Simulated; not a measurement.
**CS2NF5 (P-1): G0W0 under other settings**

Aim: change settings of a G0W0 run on CS2NF5 (P-1) and see what moves.

Calculated with an electronic-structure code; G0W0 on PBE, plane waves, PAW; PAW set soft_1.

**1. Set-up**

The cell holds 18 atoms: 2 C, 4 S, 2 N and 10 F. Cell: a = 4.851 Å, b = 7.407 Å, c = 7.946 Å, α = 97.5°, β = 90.7°, γ = 91.9°. It derives from CS2NF5.

Geometry: measured cell, ions relaxed with PBE. The runs that relaxed it are not among those shown.

**2. The base run: 2×2×2 mesh, 494 empty bands, screening to 84 eV, PAW set soft_1 files**

G0W0 replaces the xc potential by the self-energy, built once from these orbitals. Only a window of levels is corrected, while the sums run over the empty bands that the input names. This step takes PAW set soft_1 files.

input.yaml

```yaml
crystal:
  lattice:
    - [4.851, 0.0, 0.0]
    - [-0.2429962821, 7.4030130222, 0.0]
    - [-0.0929160701, -1.0366422871, 7.8775412009]
  atoms:
    - { symbol: C, position: [0.3704668563, 0.511281436, 0.7789674265] }
    - { symbol: C, position: [0.6295331437, 0.488718564, 0.2210325735] }
    - { symbol: S, position: [0.5069110792, 0.6743134807, 0.7030080864] }
    - { symbol: S, position: [0.4930889208, 0.3256865193, 0.2969919136] }
    - { symbol: S, position: [0.1123244275, 0.1912861656, 0.7728123248] }
    - { symbol: S, position: [0.8876755725, 0.8087138344, 0.2271876752] }
    - { symbol: "N", position: [0.2695326305, 0.3914099602, 0.8545470961] }
    - { symbol: "N", position: [0.7304673695, 0.6085900398, 0.1454529039] }
    - { symbol: F, position: [0.9498932602, 0.2824875867, 0.6277270521] }
    - { symbol: F, position: [0.0501067398, 0.7175124133, 0.3722729479] }
    - { symbol: F, position: [0.2661306003, 0.0907955868, 0.9117928285] }
    - { symbol: F, position: [0.7338693997, 0.9092044132, 0.0882071715] }
    - { symbol: F, position: [0.9605213198, -0.0004253749, 0.7012299471] }
    - { symbol: F, position: [0.0394786802, 1.0004253749, 0.2987700529] }
    - { symbol: F, position: [0.860244641, 0.2319621255, 0.89906027] }
    - { symbol: F, position: [0.139755359, 0.7680378745, 0.10093973] }
    - { symbol: F, position: [0.3582205304, 0.1401040865, 0.6410071536] }
    - { symbol: F, position: [0.6417794696, 0.8598959135, 0.3589928464] }
kpoints:
  mp_grid: { grid: [2, 2, 2] }
hamiltonian:
  xc: pbe
  pseudopotentials: { kind: paw, paw: { folder: soft_1 } }
scf:
  occupations: { method: fixed }
gw:
  n_empty_bands: 494
  ecut_chi: 84
  qp_bands: [v4, c4]
  qp_kpoints: band_edges
  screening: { model: contour_deformation }
```

The run is started by

```
$ dft run input.yaml --threads 2 --pin off --max-ram 92160MiB --backend cuda --events-out ev --progress --plain --runs-dir out --devices 1 --max-vram 13GiB
```

Numbers of over 12 decimals in the logs are rounded to 6 here.

Log:

```text
GPUs: using 1 of 1 available (devices: 1).
Engine: dft, x86_64-unknown-linux-gnu
Pseudopotentials: kind: paw
Pseudopotential: C, paw, valence charge 4, recommended cutoff 420 eV (normal), soft_1/C.paw
Pseudopotential: S, paw, valence charge 6, recommended cutoff 420 eV (normal), soft_1/S.paw
Pseudopotential: N, paw, valence charge 5, recommended cutoff 420 eV (normal), soft_1/N.paw
Pseudopotential: F, paw, valence charge 7, recommended cutoff 420 eV (normal), soft_1/F.paw
Functional definition: PBE
  parameter kappa = 0.804
  parameter beta = 0.066725
  exchange = pbe_x(kappa = kappa, mu = beta*pi^2/3)
  correlation = pbe_c(beta = beta)
device memory: the entry about to start is reckoned to put 3.1 GiB on a device that reports 45.1 GiB free (of which the cap on the GPU budget leaves the run 13.0 GiB)
GPU FFT provider: cuFFT
GPU libraries: cuBLAS 13.8.2, cuFFT 12.4.0, cuSOLVER 12.3.4
Crystal: 18 atoms, lattice volume = 282.898 Å³
Basis set: ecut = 420 eV, 5521 PW (Γ)
Bands: 74, of which v1, the nominal top of the filled ones, is band 56 counted from 1 (55 counted from 0)
Symmetry: 2 space group operations
Space group: P-1 (ITA 2), of the structure as read, at distance tolerance 6.6e-5 Å
k-points: 8
Non-local potential: C, projectors of the file, l = 0: 2, l = 1: 2, l = 2: 1
Non-local potential: S, projectors of the file, l = 0: 2, l = 1: 2, l = 2: 1
Non-local potential: N, projectors of the file, l = 0: 2, l = 1: 2, l = 2: 1
Non-local potential: F, projectors of the file, l = 0: 2, l = 1: 2, l = 2: 1
PAW form: soft (Blöchl's): semilocal exchange-correlation on the pseudo side does not see the compensation charge
PAW one-centre angular grid: C, 110 points (default); XC on 64 Gauss nodes
PAW one-centre angular grid: S, 110 points (default); XC on 64 Gauss nodes
PAW one-centre angular grid: N, 110 points (default); XC on 64 Gauss nodes
PAW one-centre angular grid: F, 110 points (default); XC on 64 Gauss nodes
Initial density: superposition of atomic densities (chi_scale 0.1, normalization cell, long waves 74 % of neutral atoms (reshape's long-wave potential 1.74 eV rms, cloud 1.62 Å wide))
Initial wavefunctions: pseudopotential atomic-orbital guess
GPU buffer pool allocated for 97200 grid points (all kernels)
GPU transforms: local potential and band sums: pruned to the plane-wave sphere, on 36×50×54
Functional: x = pbe(κ = 0.804, μ = 0.219515), c = pbe(β = 0.066725)
SCF iter   1: F=—  HF=-12965.677342 eV  |F-HF|=—  |Δ(HF+E_count)|=         —  Δρ=1.11e-1  dr2=4.86e1  ethr=3.10e-3  ⟨swp⟩=5.0  Hψ=2537  notcnv=0  defer=128
preconditioner: auto → Resta (q_TF=auto, 2.338 Å⁻¹)  ε∞=3.2  [insulator: Δε(μ)=1.913 eV  Ē_g=15.657 eV  n_scr=62 (ndim 8)  ℏωp=23.4 eV  f_vac=0.182  ε∞_Penn≈3.2]
[...]
NSCF: frozen V_eff on 8 k-points
[...]
device memory: the entry about to start is reckoned to put 4.1 GiB on a device that reports 45.0 GiB free (of which the cap on the GPU budget leaves the run 13.0 GiB)
NSCF: frozen V_eff on 8 k-points
G₀W₀ screening: q 1/8
[... further progress lines ...]
SCF converged after 12 iterations
Free energy (F): -12950.654122 eV
Harris-Foulkes:  -12950.654122 eV  (|F-HF|=8.68e-9)
Internal energy: -12950.654122 eV  (E = F + TS)
E sigma→0 (E₀):  -12950.654122 eV
Fermi energy:    0.803395 eV
--- Per-component energies (eV) ---
  E_band       = -960.495021
  E_kinetic    = 2839.753253
  E_local      = -11005.650427  (includes V_loc(G=0)·N_el)
  E_nonlocal   = 1121.311597
  E_hartree    = 4239.384602
  E_xc         = -1328.407725
  E_vxc        = -1572.165262  (∫ρ·V_xc dr)
  E_paw        = -4938.555608  (= ΣΔE_a)
  E_vpaw       = -822.533895  (= ΣTr[D̂ρ^β])
  E_aug_tail   = 0.008981  (compensation charges beyond the density's cutoff)
  E_ewald      = -3878.498795
  E_smearing   = -0.000000  (= −TS)
  E_closure    = 0.000000  (closes the sum)
  Σ components = -12950.654122   (vs F -12950.654122, Δ=0.00e0)
--- Band table (eV; the first three rows and the last of 8) ---
  k-point 0: bands = [... 52 lower, 0.0721, 0.1689, 0.7291, 0.7827, 3.7455, 4.0670, 5.4064, 5.4998, ... 14 higher]
  k-point 1: bands = [... 52 lower, -0.0635, 0.4030, 0.6799, 0.7428, 3.8002, 4.0257, 5.2734, 5.6118, ... 14 higher]
  k-point 2: bands = [... 52 lower, 0.0886, 0.1456, 0.7840, 0.8034, 3.8109, 3.8486, 5.6046, 5.6442, ... 14 higher]
  k-point 7: bands = [... 52 lower, -0.2162, 0.5192, 0.6690, 0.7007, 3.8945, 3.9319, 5.5778, 5.6331, ... 14 higher]
--- G₀W₀: contour deformation, 6 samples at zero and on the imaginary axis and 1 off it, 8 q-points, 494 empty bands' worth ---
  eigenvalues of the whole cell's RPA ε∞ on this k-mesh (on a slab, of 1 + 4πα/V) = 1.9047, 1.9595, 2.8227; static W/v taken at q = 0 is 0.460596
  gw.qp_kpoints: band_edges: 8 of 8 stored k-points solved, in 1 pass; an edge of the gap read off the rows below is read off those points alone
    ik  band        ε_KS         Σx   Σc(E_QP)       V_xc       Z   E_QP_lin       E_QP  E_QP is
     0    53      0.0721   -19.4094     2.0430   -15.9387  0.7928    -1.3857    -1.3556  root
     0    54      0.1689   -19.6776     2.0192   -16.2491  0.7937    -1.2689    -1.2405  root
     0    55      0.7291   -19.2921     1.9318   -15.8872  0.7982    -0.7730    -0.7439  root
     0    56      0.7827   -19.4366     1.9444   -16.0233  0.7983    -0.7146    -0.6862  root
     0    57      3.7455   -14.4347    -3.0822   -19.8170  0.8167     6.1130     6.0455  root
     0    58      4.0670   -13.9253    -3.0579   -19.2645  0.8104     6.4260     6.3484  root
     0    59      5.4064   -10.3635    -3.5105   -15.9011  0.8166     7.4893     7.4334  root
     0    60      5.4998   -12.9432    -3.6666   -18.9643  0.8040     7.9514     7.8542  root
[...]
7    57      3.8945   -14.1738    -3.0492   -19.5254  0.8136     6.2667     6.1968  root
     7    58      3.9319   -13.8482    -3.0463   -19.1647  0.8122     6.2715     6.2020  root
     7    59      5.5778   -12.9578    -3.6952   -19.0256  0.8042     8.0482     7.9504  root
     7    60      5.6331   -10.7792    -3.3850   -16.3207  0.8096     7.8555     7.7896  root
```

Wall time 33 s (1 × NVIDIA H100 80GB HBM3 (shared by 6 runs) with 2 threads of AMD EPYC 7R13 (Zen 3), shared host); peak memory 1.8 GiB.

This step gave:

| Item | Value |
| --- | --- |
| bands summed | 550 |
| RPA ε∞ on this mesh (eigenvalues) | 1.905, 1.960, 2.823 |
| plane waves in the screening matrix | 503 |
| q-points in the mesh | 8 |
| G0W0 gap on the mesh | 6.670 eV |
| k of the valence top | 0, -0.5, 0 |
| k of the conduction bottom | 0, -0.5, -0.5 |
| starting gap on the mesh | 2.921 eV |
| Z at the valence top | 0.7985 |
| Z at the conduction bottom | 0.8157 |
| least direct G0W0 gap on the computed points | 6.682 eV |

The gap on the mesh goes from 2.92 eV to 6.67 eV, a correction of +3.75 eV. Between the two edge states, bare exchange in place of the xc potential would open the gap by 8.73 eV, and correlation takes back 4.98 eV.

**3. Variant: accuracy level**

input.yaml: that of step 2 with these lines changed.

```diff
@@ -32,4 +32,4 @@
 gw:
-  n_empty_bands: 494
-  ecut_chi: 84
+  n_empty_bands: 642
+  ecut_chi: 100
   qp_bands: [v4, c4]
@@ -37 +37,2 @@
   screening: { model: contour_deformation }
+accuracy: high
```

Log:

```text
GPUs: using 1 of 1 available (devices: 1).
[...]
GPU FFT provider: cuFFT
GPU libraries: cuBLAS 13.8.2, cuFFT 12.4.0, cuSOLVER 12.3.4
Crystal: 18 atoms, lattice volume = 282.898 Å³
Basis set: ecut = 420 eV, 5521 PW (Γ)
Bands: 74, of which v1, the nominal top of the filled ones, is band 56 counted from 1 (55 counted from 0)
[... 1 set-up line as in the run before ...]
[...]
k-points: 8
[...]
GPU buffer pool allocated for 153600 grid points (all kernels)
[...]
SCF iter   1: F=—  HF=-12965.676985 eV  |F-HF|=—  |Δ(HF+E_count)|=         —  Δρ=1.11e-1  dr2=4.86e1  ethr=3.10e-3  ⟨swp⟩=5.0  Hψ=2537  notcnv=0  defer=128
[...]
SCF iter  12: F=-12950.653839 eV  HF=-12950.653839 eV  |F-HF|=8.76e-9  |Δ(HF+E_count)|=   8.53e-8  Δρ=4.10e-6  dr2=5.64e-8  ethr=8.93e-11  ⟨swp⟩=14.1  Hψ=3640  notcnv=0
SCF 1 converged in 12 iterations: F = -12950.653839 eV  dr2 = 5.64e-8
[...]
NSCF: frozen V_eff on 8 k-points
[...]
G₀W₀ screening: q 1/8
[... further progress lines ...]
SCF converged after 12 iterations
Free energy (F): -12950.653839 eV
[...]
Internal energy: -12950.653839 eV  (E = F + TS)
E sigma→0 (E₀):  -12950.653839 eV
Fermi energy:    0.803406 eV
[...]
--- Band table (eV; the first three rows and the last of 8) ---
  k-point 0: bands = [... 52 lower, 0.0721, 0.1689, 0.7292, 0.7827, 3.7456, 4.0670, 5.4064, 5.4998, ... 14 higher]
  k-point 1: bands = [... 52 lower, -0.0635, 0.4031, 0.6799, 0.7428, 3.8002, 4.0257, 5.2734, 5.6118, ... 14 higher]
  k-point 2: bands = [... 52 lower, 0.0886, 0.1456, 0.7841, 0.8034, 3.8109, 3.8486, 5.6046, 5.6442, ... 14 higher]
  k-point 7: bands = [... 52 lower, -0.2162, 0.5192, 0.6690, 0.7007, 3.8945, 3.9319, 5.5778, 5.6331, ... 14 higher]
[...]
`?` marks the rows in doubt; gw_qp.tsv's column doubts and the gw_qp event give each row's grounds
[...]
0    53      0.0721   -19.4094     1.9656   -15.9387  0.7911    -1.4667    -1.4330  root
     0    54      0.1689   -19.6776     1.9411   -16.2491  0.7920    -1.3505    -1.3186  root
     0    55      0.7292   -19.2921     1.8494   -15.8872  0.7966    -0.8587    -0.8263  root
     0    56      0.7827   -19.4366     1.8610   -16.0233  0.7967    -0.8013    -0.7696  root
     0    57      3.7456   -14.4347    -3.1623   -19.8170  0.8144     6.0239     5.9655  root
     0    58      4.0670   -13.9253    -3.1413   -19.2645  0.8082     6.3299     6.2649  root
     0    59      5.4064   -10.3634    -3.6060   -15.9010  0.8152     7.4013     7.3379  root
     0    60      5.4998   -12.9433    -3.7795   -18.9644  0.8026     7.8580     7.7414  root ?
     1    53     -0.0635   -19.8254     2.1315   -16.1886  0.7902    -1.6041    -1.5688  root
[...]
2    59      5.6046   -12.4407    -3.7742   -18.3759  0.8003     7.8765     7.7656  root ?
[...]
3    59      5.5721   -12.3657    -3.7767   -18.3166  0.8052     7.8490     7.7463  root ?
[...]
6    60      5.6800   -12.2256    -3.7514   -18.1819  0.8024     7.9876     7.8849  root ?
[...]
7    56      0.7007   -19.4418     1.9058   -15.9871  0.7975    -0.8800    -0.8482  root
     7    57      3.8945   -14.1738    -3.1328   -19.5254  0.8114     6.1730     6.1133  root
     7    58      3.9319   -13.8482    -3.1308   -19.1647  0.8100     6.1768     6.1176  root
     7    59      5.5778   -12.9578    -3.8074   -19.0256  0.8028     7.9546     7.8381  root ?
     7    60      5.6331   -10.7793    -3.4921   -16.3208  0.8080     7.7518     7.6826  root
```

It took 19 s on 1 × NVIDIA H100 80GB HBM3 (shared by 6 runs) with 2 threads; peak memory 2.2 GiB.

The G0W0 gap on the mesh is 6.671 eV.

Against the base:

```tsv
setting	base	variant
empty bands	494	642
screening cutoff (eV)	84	100
accuracy	-	high
```

```tsv
quantity	variant	base
starting gap on the mesh	2.921	2.921
G0W0 gap on the mesh	6.671	6.670
least direct G0W0 gap on the computed points	6.682	6.682
Z at the valence top	0.797	0.798
Z at the conduction bottom	0.813	0.816
```

**4. Variant: static remainder**

This step: G0W0 on PBE, plane waves, norm-conserving pseudopotentials.

input.yaml: that of step 3 with these lines changed.

```diff
@@ -28,3 +28,3 @@
   xc: pbe
-  pseudopotentials: { kind: paw, paw: { folder: soft_1 } }
+  pseudopotentials: { kind: nc }
 scf:
@@ -32,3 +32,3 @@
 gw:
-  n_empty_bands: 642
+  n_empty_bands: 298
   ecut_chi: 100
@@ -37,2 +37,2 @@
   screening: { model: contour_deformation }
-accuracy: high
+  static_remainder: true
```

Log:

```text
Warning: gw takes pair_densities: pseudo, which can misplace gaps by tens of per cent, since gw.static_remainder lacks the terms of the atoms
GPUs: using 1 of 1 available (devices: 1).
[...]
GPU FFT provider: cuFFT
GPU libraries: cuBLAS 13.8.2, cuFFT 12.4.0, cuSOLVER 12.3.4
Crystal: 18 atoms, lattice volume = 282.898 Å³
Basis set: ecut = 1320 eV, 30817 PW (Γ)
Bands: 74, of which v1, the nominal top of the filled ones, is band 56 counted from 1 (55 counted from 0)
[... 1 set-up line as in the run before ...]
[...]
k-points: 8
[...]
GPU buffer pool allocated for 518400 grid points (all kernels)
[...]
SCF iter   1: F=—  HF=-8954.825324 eV  |F-HF|=—  |Δ(HF+E_count)|=         —  Δρ=1.17e-1  dr2=4.96e1  ethr=3.10e-3  ⟨swp⟩=6.6  Hψ=2885  notcnv=0  defer=122
[...]
SCF iter  12: F=-8939.360381 eV  HF=-8939.360381 eV  |F-HF|=5.87e-9  |Δ(HF+E_count)|=   2.47e-8  Δρ=3.08e-6  dr2=3.44e-8  ethr=8.93e-11  ⟨swp⟩=3.0  Hψ=2160  notcnv=0
SCF 1 converged in 12 iterations: F = -8939.360381 eV  dr2 = 3.44e-8
[...]
G₀W₀ screening: q 1/8
[... further progress lines ...]
SCF converged after 12 iterations
Free energy (F): -8939.360381 eV
[...]
Internal energy: -8939.360381 eV  (E = F + TS)
E sigma→0 (E₀):  -8939.360381 eV
Fermi energy:    0.811401 eV
[...]
--- Band table (eV; the first three rows and the last of 8) ---
  k-point 0: bands = [... 52 lower, 0.0857, 0.1829, 0.7371, 0.7908, 3.7305, 4.0594, 5.3988, 5.4800, ... 14 higher]
  k-point 1: bands = [... 52 lower, -0.0490, 0.4172, 0.6878, 0.7503, 3.7875, 4.0173, 5.2544, 5.6099, ... 14 higher]
  k-point 2: bands = [... 52 lower, 0.1021, 0.1601, 0.7917, 0.8114, 3.7994, 3.8368, 5.5891, 5.6511, ... 14 higher]
  k-point 7: bands = [... 52 lower, -0.2017, 0.5325, 0.6763, 0.7080, 3.8828, 3.9249, 5.5584, 5.6323, ... 14 higher]
[...]
static-remainder magnitude (band-truncation diagnostic): 1.0053 eV
[...]
0    53      0.0857   -18.0160     1.8550   -14.4552  0.7900    -1.6685    -1.6201  root
     0    54      0.1829   -18.2633     1.8257   -14.7428  0.7909    -1.5581    -1.5119  root
     0    55      0.7371   -17.8484     1.7276   -14.3530  0.7958    -1.0768    -1.0306  root
     0    56      0.7908   -17.9729     1.7360   -14.4688  0.7959    -1.0226    -0.9773  root
     0    57      3.7305   -12.1974    -3.3945   -17.5323  0.8140     5.7132     5.6709  root
     0    58      4.0594   -11.9076    -3.3673   -17.2046  0.8076     6.0358     5.9890  root
     0    59      5.3988    -8.8443    -3.7644   -14.2841  0.8145     7.1104     7.0743  root
     0    60      5.4800   -10.8868    -3.9539   -16.8104  0.8020     7.5096     7.4496  root
[...]
7    57      3.8828   -12.0531    -3.3592   -17.3564  0.8109     5.8701     5.8269  root
     7    58      3.9249   -11.8340    -3.3546   -17.1065  0.8095     5.8859     5.8428  root
     7    59      5.5584   -10.9134    -3.9859   -16.8884  0.8023     7.6080     7.5475  root
     7    60      5.6323    -9.5388    -3.6869   -15.0318  0.8069     7.4802     7.4384  root
```

Run time: 26 s. Hardware: 1 × NVIDIA H100 80GB HBM3 (shared by 6 runs) with 2 threads; peak memory 3.2 GiB.

Against the base:

```tsv
setting	base	variant
files	PAW set soft_1	norm-conserving
empty bands	494	298
screening cutoff (eV)	84	100
static remainder	-	true
```

```tsv
quantity	variant	base
starting gap on the mesh	2.901	2.921
G0W0 gap on the mesh	6.597	6.670
least direct G0W0 gap on the computed points	6.606	6.682
Z at the valence top	0.796	0.798
Z at the conduction bottom	0.813	0.816
```

**5. Outcome**

```
base             : 6.67 eV, 33 s
accuracy level   : 6.67 eV, 19 s
static remainder : 6.60 eV, 26 s
```

**Reading.** Accuracy level: the gap moves by +0.001 eV. The variant differs from the base in empty bands, screening cutoff and accuracy together, so the change can't be laid to one of them. Static remainder: the gap moves by −0.07 eV (the plane-wave cutoff goes from 420 to 1320 eV); such settings are too crude to quote. The variant differs from the base in files, empty bands, screening cutoff and static remainder together, so the change can't be laid to one of them. This option needs pseudo pair densities, which the log warns can misplace gaps. All runs here use a coarse mesh and modest cutoffs; they test settings and are not final values. The 2×2×2 mesh is coarse for this cell (its supercell is 10 Å along the shortest edge). The RPA ε∞ on it, from the PBE start, is 1.90, 1.96 and 2.82; such meshes misread the long-range screening, most where the gap is narrow.

[Paths, hosts, dates, memory and timing lines, banners, echoed tables and standing remarks are left out of the program output.]

[Logs are printed without paths, hosts, clocks, repeated set-up lines and the standing remarks that a program may print on its own settings, such as how far it seeks lower states.]

[Runs of the session that timed out or met a known fault of the program may be left out.]

[Cells called generated may have been cut or substituted from an entry of the Crystallography Open Database or the Materials Project.]

[Hosts, paths, dates, database ids (printed as entryN), source tags and the programs' standing remarks are cut or masked in the printed files.]
